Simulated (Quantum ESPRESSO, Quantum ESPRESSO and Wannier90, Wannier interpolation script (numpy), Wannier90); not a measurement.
# Strain and the Hall conductivities of Si2Ni

Aim: follow the Hall conductivities of Si2Ni as the cell is strained.

Calculated with Quantum ESPRESSO and Wannier90; PBE, plane waves, spinors with spin–orbit coupling; Wannier interpolation.

**1. Set-up**

It takes space group Fm-3m (No. 225, cubic). Conventional cell: a = 5.406 Å, b = 5.406 Å, c = 5.406 Å, α = 90.00°, β = 90.00°, γ = 90.00°. Nearest to Si lie 4 Ni at 2.34 Å. Nearest to Ni lie 8 Si at 2.34 Å. Farther neighbours are not listed.

The cell is taken from the Crystallography Open Database. 

**2. Self-consistent run, Quantum ESPRESSO**

Without spin–orbit coupling the spin Hall conductivity of a non-magnetic crystal vanishes, so the run uses two-component states. It also sets the energy scale for the windows of the Wannier step.

scf.in

```
&control
  calculation = 'scf', prefix = 'w', outdir = './tmp', pseudo_dir = './pseudo'
/
&system
  ibrav = 0, nat = 3, ntyp = 2
  ecutwfc = 83
  occupations = 'smearing', smearing = 'fd', degauss = 0.003675
  nbnd = 45
  noncolin = .true., lspinorb = .true.
/
&electrons
  conv_thr = 1e-09, mixing_beta = 0.4, mixing_mode = 'plain', electron_maxstep = 100
/
CELL_PARAMETERS angstrom
 0.00000000 2.70300000 2.70300000
 2.70300000 0.00000000 2.70300000
 2.70300000 2.70300000 0.00000000
ATOMIC_SPECIES
 Si 1.0 Si.upf
 Ni 1.0 Ni.upf
ATOMIC_POSITIONS crystal
 Si 0.25000000 0.25000000 0.25000000
 Si 0.75000000 0.75000000 0.75000000
 Ni 0.00000000 0.00000000 0.00000000
K_POINTS automatic
 7 7 7 0 0 0
```

Run with:

```console
> OMP_NUM_THREADS=1 mpirun -n 4 pw.x -nk 4 -in scf.in > scf.out
```

Output:

```text
[excerpt: banner, timings and solver notes left out]
Program PWSCF v.7.5 starts
     bravais-lattice index     =            0
     lattice parameter (alat)  =       7.2237  a.u.
     unit-cell volume          =     266.5414 (a.u.)^3
     number of atoms/cell      =            3
     number of atomic types    =            2
     number of electrons       =        26.00
     number of Kohn-Sham states=           45
[...]
Called by electrons:
     Called by c_bands:
     Called by *egterg:
     Called by h_psi:
                                        0.00s GPU  (     190 calls)
     General routines
     Parallel routines
=------------------------------------------------------------------------------=
   JOB DONE.
=------------------------------------------------------------------------------=
=------------------------------------------------------------------------------=
   JOB DONE.
=------------------------------------------------------------------------------=
[key lines of the parts left out:]
!    total energy              =    -352.53577691 Ry
the Fermi energy is    13.3546 ev
convergence has been achieved in  11 iterations
```

Wall time 31 s (4 MPI ranks of Arm Neoverse V2, shared host); 2.1 min of CPU time.

Read from the output:

```
Fermi energy : 13.35 eV
```

The run, held to time reversal, converged; its Fermi energy lies at 13.35 eV on this program's zero.

**3. States on the Wannier mesh**

This interface needs every point of a uniform mesh, without symmetry, and many empty states for the outer window.

nscf.in

```
&control
  calculation = 'nscf', prefix = 'w', outdir = './tmp', pseudo_dir = './pseudo', verbosity = 'low'
/
&system
  ibrav = 0, nat = 3, ntyp = 2
  ecutwfc = 83
  occupations = 'smearing', smearing = 'fd', degauss = 0.003675
  nbnd = 78
  noncolin = .true., lspinorb = .true.
  nosym = .true., noinv = .true.
/
&electrons
  conv_thr = 1e-09, mixing_beta = 0.4, mixing_mode = 'plain', electron_maxstep = 100, diago_full_acc = .true.
/
CELL_PARAMETERS angstrom
 0.00000000 2.70300000 2.70300000
 2.70300000 0.00000000 2.70300000
 2.70300000 2.70300000 0.00000000
ATOMIC_SPECIES
 Si 1.0 Si.upf
 Ni 1.0 Ni.upf
ATOMIC_POSITIONS crystal
 Si 0.25000000 0.25000000 0.25000000
 Si 0.75000000 0.75000000 0.75000000
 Ni 0.00000000 0.00000000 0.00000000
K_POINTS crystal
125
 0.0000000000 0.0000000000 0.0000000000 0.00800000
 0.0000000000 0.0000000000 0.2000000000 0.00800000
 0.0000000000 0.0000000000 0.4000000000 0.00800000
 ... (the rest of the uniform mesh)
```

Run with:

```console
> OMP_NUM_THREADS=1 mpirun -n 4 pw.x -nk 4 -in nscf.in > nscf.out
```

Output:

```text
[excerpt: banner, timings and solver notes left out]
[banner, memory and clock lines left out]
     bravais-lattice index     =            0
     lattice parameter (alat)  =       7.2237  a.u.
     unit-cell volume          =     266.5414 (a.u.)^3
     number of atoms/cell      =            3
     number of atomic types    =            2
     number of electrons       =        26.00
     number of Kohn-Sham states=           78
     kinetic-energy cutoff     =      83.0000  Ry
     charge density cutoff     =     332.0000  Ry
[...]
Dense  grid:    27317 G-vectors     FFT dimensions: (  45,  45,  45)
     The potential is recalculated from file :
     ./tmp/w.save/charge-density
     Starting wfcs are   36 randomized atomic wfcs +   42 random wfcs
     Band Structure Calculation
     End of band structure calculation
     Number of k-points >= 100: set verbosity='high' to print the bands.
     the Fermi energy is    13.4685 ev
     (compare with:    13.3546 eV, computed in scf)
     XML data file, pseudopotentials, collected wavefunctions
                                        0.00s GPU  (    1295 calls)
                                        0.00s GPU  (    1295 calls)
```

It took 4.6 min on 4 MPI ranks.

**4. The interface to Wannier90**

Overlaps between neighbouring points give spreads and the position operator; the spin matrices serve the spin current.

pw2wan.in

```
&inputpp
  outdir = './tmp', prefix = 'w', seedname = 'w'
  write_mmn = .true., write_amn = .true., write_spn = .true., spn_formatted = .true.
/
```

Run with:

```console
> OMP_NUM_THREADS=1 mpirun -n 4 pw2wannier90.x -in pw2wan.in > pw2wannier90.out
```

Output:

```text
[excerpt: banner, timings and solver notes left out]
[banner, memory and clock lines left out]
     Reading nscf_save data
     ./tmp/w.save/
     IMPORTANT: XC functional enforced from input :
     Exchange-correlation= PBE
                           (   1   4   3   4   0   0   0)
     Any further DFT definition will be discarded
     Please, verify this is what you really want
     Reading collected, re-writing distributed wavefunctions
      Spin CASE ( non-collinear )
  Wannier mode is: standalone
  -----------------
  *** Reading nnkp
  -----------------
[...]
0.353553    0.353553    0.353553  1  1  1    1.000000
[... cut ...]
  *** Compute  A projections
  Number of local k points =      125
  AMN calculated
  ---------------
  *** Compute  M
  ---------------
  Number of local k points =      125
  MMN calculated
  ------------------
  *** Compute  Spin
  ------------------
  Number of local k points =      125
  SPIN calculated
  *** Orbital terms are not computed
  *** SHC terms are not computed
  ----------------
  *** Write bands
  ----------------
  *** Plot info is not printed
  *** Parity info is not printed
  ------------
  *** Stop pp
  ------------
     Internal routines:
     Internal routines:
```

Wall time 58 s (4 MPI ranks).

**5. Wannier90**

Wannier90 first disentangles the subspace, then fixes the gauge.

w.win

```
num_wann = 34
num_bands = 70
exclude_bands = 1-8
dis_win_max = 44.77
dis_froz_max = 16.35
dis_num_iter = 200
dis_conv_tol = 1e-7
dis_mix_ratio = 0.8
num_iter = 200
conv_tol = 1e-6
conv_window = 4
num_print_cycles = 50
guiding_centres = true
spinors = true
spn_formatted = true
write_u_matrices = true
begin projections
f=0.250000,0.250000,0.250000:s;p
f=0.750000,0.750000,0.750000:s;p
f=0.000000,0.000000,0.000000:s;p;d
end projections
begin unit_cell_cart
ang
 0.00000000 2.70300000 2.70300000
 2.70300000 0.00000000 2.70300000
 2.70300000 2.70300000 0.00000000
end unit_cell_cart
begin atoms_frac
Si 0.25000000 0.25000000 0.25000000
Si 0.75000000 0.75000000 0.75000000
Ni 0.00000000 0.00000000 0.00000000
end atoms_frac
mp_grid = 5 5 5
begin kpoints
 0.0000000000 0.0000000000 0.0000000000
 0.0000000000 0.0000000000 0.2000000000
 0.0000000000 0.0000000000 0.4000000000
 ... (the rest of the uniform mesh)
end kpoints
```

Run with:

```console
> OMP_NUM_THREADS=1 mpirun -n 4 wannier90.x w > wannier90.out
```

Output:

```text
[excerpt: banners, tables of k-points and intermediate centres left out]
                                    SYSTEM
                                    ------
                              Lattice Vectors (Ang)
                    a_1     0.000000   2.703000   2.703000
                    a_2     2.703000   0.000000   2.703000
                    a_3     2.703000   2.703000   0.000000
                   Unit Cell Volume:      39.49737  (Ang^3)
                        Reciprocal-Space Vectors (Ang^-1)
                    b_1    -1.162261   1.162261   1.162261
[...]
 All done: wannier90 exiting
```

Numbers from this step:

```
gauge-invariant spread : 30.16 Å²
diagonal spread        : 0.06249 Å²
off-diagonal spread    : 20.50 Å²
total spread           : 50.73 Å²
```

Interpolated by postw90 (geninterp) along a path through the zone, the model misses the run's bands near the Fermi energy by 58 meV r.m.s. (164 meV at most).

**6. Interpolation on dense meshes**

Now the model is summed over the zone. Several meshes show the convergence; the finer ones use the symmetry of the state to skip equivalent points.

A script takes Wannier90's subspace and gauge as they are, with no iterations of its own, and reads the exact spin matrices. Pairs of states closer than 0.02 eV are damped in the spin and orbital sums (the key broadening serves the optics alone). Meshes are rounded to multiples of the Wannier mesh, and the results are averaged over the point group, which imposes its zeros and equalities. 

berry.in

```
seed = w
model = wannier90
reduce_mesh = true
fermi_energy = 13.35458
temperature = 300
threads = 4
electrons = 18
meshes = 25 25 25  55 55 55  80 80 80
outer_window = -0.67 44.77
frozen_window = -0.67 16.35
broadening = 0.2
```

Run with:

```console
> python berry.py berry.in
```

Output:

```text
Wannier interpolation of Berry-phase quantities

 bands 70, functions 34, k-points 125 (5 5 5), neighbours 8
 states in the outer window: 64 to 68; frozen: 20 to 26
 subspace: Omega_I = 30.1609 A^2 [...]; least singular value of the projections 2.55e-01; [...]; share on the trial orbitals 0.8936
 total spread 50.7281 A^2
   n      centre (A)                     spread (A^2)
   1    1.3515    1.3515    1.3515     1.4383
   2    1.3515    1.3515    1.3515     1.4383
   3    1.3515    1.3515    1.3515     1.9173
   4    1.3515    1.3515    1.3515     1.9173
   5    1.3515    1.3515    1.3515     1.9173
   6    1.3515    1.3515    1.3515     1.9173
[...]
sums are averaged over 96 operations of the point group (48 with time reversal)
 Fermi level of the model for 18 electrons at 300 K: 13.3753 eV (+21 meV from the typed one)
 model ready after 5 s

 anomalous Hall conductivity at the Fermi level (S/cm)
   mesh            T = 0: yz          zx          xy    |  T: yz          zx          xy       seconds   points summed
   25   25   25          0.0         0.0         0.0  |         0.0         0.0         0.0       9.4     15625
   55   55   55          0.0         0.0         0.0  |         0.0         0.0         0.0       4.2      7000
   80   80   80          0.0         0.0         0.0  |         0.0         0.0         0.0      10.8     18125
 mesh 25 25 25: spin Hall z:xy x:yz y:zx      24.8      24.8      24.8; orbital     402.6     402.6     402.6; Nernst   0.000   0.000   0.000
 mesh 55 55 55: spin Hall z:xy x:yz y:zx     -18.6     -18.6     -18.6; orbital     364.8     364.8     364.8; Nernst   0.000   0.000   0.000
 mesh 80 80 80: spin Hall z:xy x:yz y:zx       8.8       8.8       8.8; orbital     391.4     391.4     391.4; Nernst   0.000   0.000   0.000
 largest part removed by the averaging on the shifted mesh 25 25 25 (noise of model and mesh): ahc 0, shc 17, ohc 148

 at the Fermi level, T = 300 K: states below 18.000, density of states 0.857 /eV a cell
[...]
plasma energies xx yy zz (eV):    5.455    5.455    5.455
[...]
spin Hall conductivity ((hbar/e) S/cm); rows current, columns field
   x         0.0        0.0        0.0
             0.0        0.0        8.8
             0.0       -8.8        0.0
   y         0.0        0.0       -8.8
             0.0        0.0        0.0
             8.8        0.0        0.0
   z         0.0        8.8        0.0
            -8.8        0.0        0.0
             0.0        0.0        0.0
 orbital (atom-centred) Hall conductivity ((hbar/e) S/cm); rows current, columns field
   x         0.0        0.0        0.0
             0.0        0.0      391.4
             0.0     -391.4        0.0
   y         0.0        0.0     -391.4
             0.0        0.0        0.0
           391.4        0.0        0.0
   z         0.0      391.4        0.0
          -391.4        0.0        0.0
             0.0        0.0        0.0
[...]
done after 29 s
```

Run time: 30 s. Hardware: 4 threads; peak memory 0.54 GiB.

The model misses the run's bands near the Fermi energy by more than 50 meV r.m.s. or 400 meV, so its sums are not taken as properties.

Read from the output:

- least singular value of the projections: 0.2555
- miss along the path near the Fermi energy, r.m.s.: 0.0575 eV
- miss along the path near the Fermi energy, largest: 0.1641 eV

**7. Self-consistent run, Quantum ESPRESSO**

The cell is changed (volume strain -0.060, counted from the unstrained cell), and the chain is run anew.

The cell differs from the one that the last finished run ended in (a 3.823 → 3.745 Å, b 3.823 → 3.745 Å, c 3.823 → 3.745 Å).

scf.in: that of step 2 with these lines changed.

```diff
@@ -14,5 +14,5 @@
 CELL_PARAMETERS angstrom
- 0.00000000 2.70300000 2.70300000
- 2.70300000 0.00000000 2.70300000
- 2.70300000 2.70300000 0.00000000
+ 0.00000000 2.64782125 2.64782125
+ 2.64782125 0.00000000 2.64782125
+ 2.64782125 2.64782125 0.00000000
 ATOMIC_SPECIES
```

Run with:

```console
> OMP_NUM_THREADS=1 mpirun -n 4 pw.x -nk 4 -in scf.in > scf.out
```

Output:

```text
[excerpt: banner, timings and solver notes left out]
[banner, memory and clock lines left out]
     bravais-lattice index     =            0
     lattice parameter (alat)  =       7.0762  a.u.
     unit-cell volume          =     250.5489 (a.u.)^3
     number of atoms/cell      =            3
     number of atomic types    =            2
     number of electrons       =        26.00
     number of Kohn-Sham states=           45
[...]
The total energy is F=E-TS. E is the sum of the following terms:
     one-electron contribution =    -254.76973896 Ry
     hartree contribution      =     141.29316102 Ry
     xc contribution           =     -49.38386398 Ry
     ewald contribution        =    -189.66527023 Ry
     convergence has been achieved in  11 iterations
     XML data file, charge density, pseudopotentials, collected wavefunctions
                                        0.00s GPU  (     200 calls)
                                        0.00s GPU  (     200 calls)
[key lines of the parts left out:]
!    total energy              =    -352.52623381 Ry
the Fermi energy is    14.5873 ev
```

Wall time 32 s (4 MPI ranks).

Read from the output:

* Fermi energy: 14.59 eV

The run, held to time reversal, converged; its Fermi energy lies at 14.59 eV on this program's zero.

(Part 1 of 2 ends here.)

[Logs and program files are shortened in this print: banners, set-up blocks, solver, clock and traceback lines can be left out without a mark of their own.]

[Logs are printed without paths, hosts, clocks, repeated set-up lines and the standing remarks that a program may print on its own settings, such as how far it seeks lower states.]

[Hosts, paths, dates, database ids (printed as entryN), source tags and the programs' standing remarks are cut or masked in the printed files.]

[Where a cell is said to come from a database of computed structures, the database is the Materials Project.]

[Lattice constants of own cells that a recipe calls measured were typed without a cited source.]
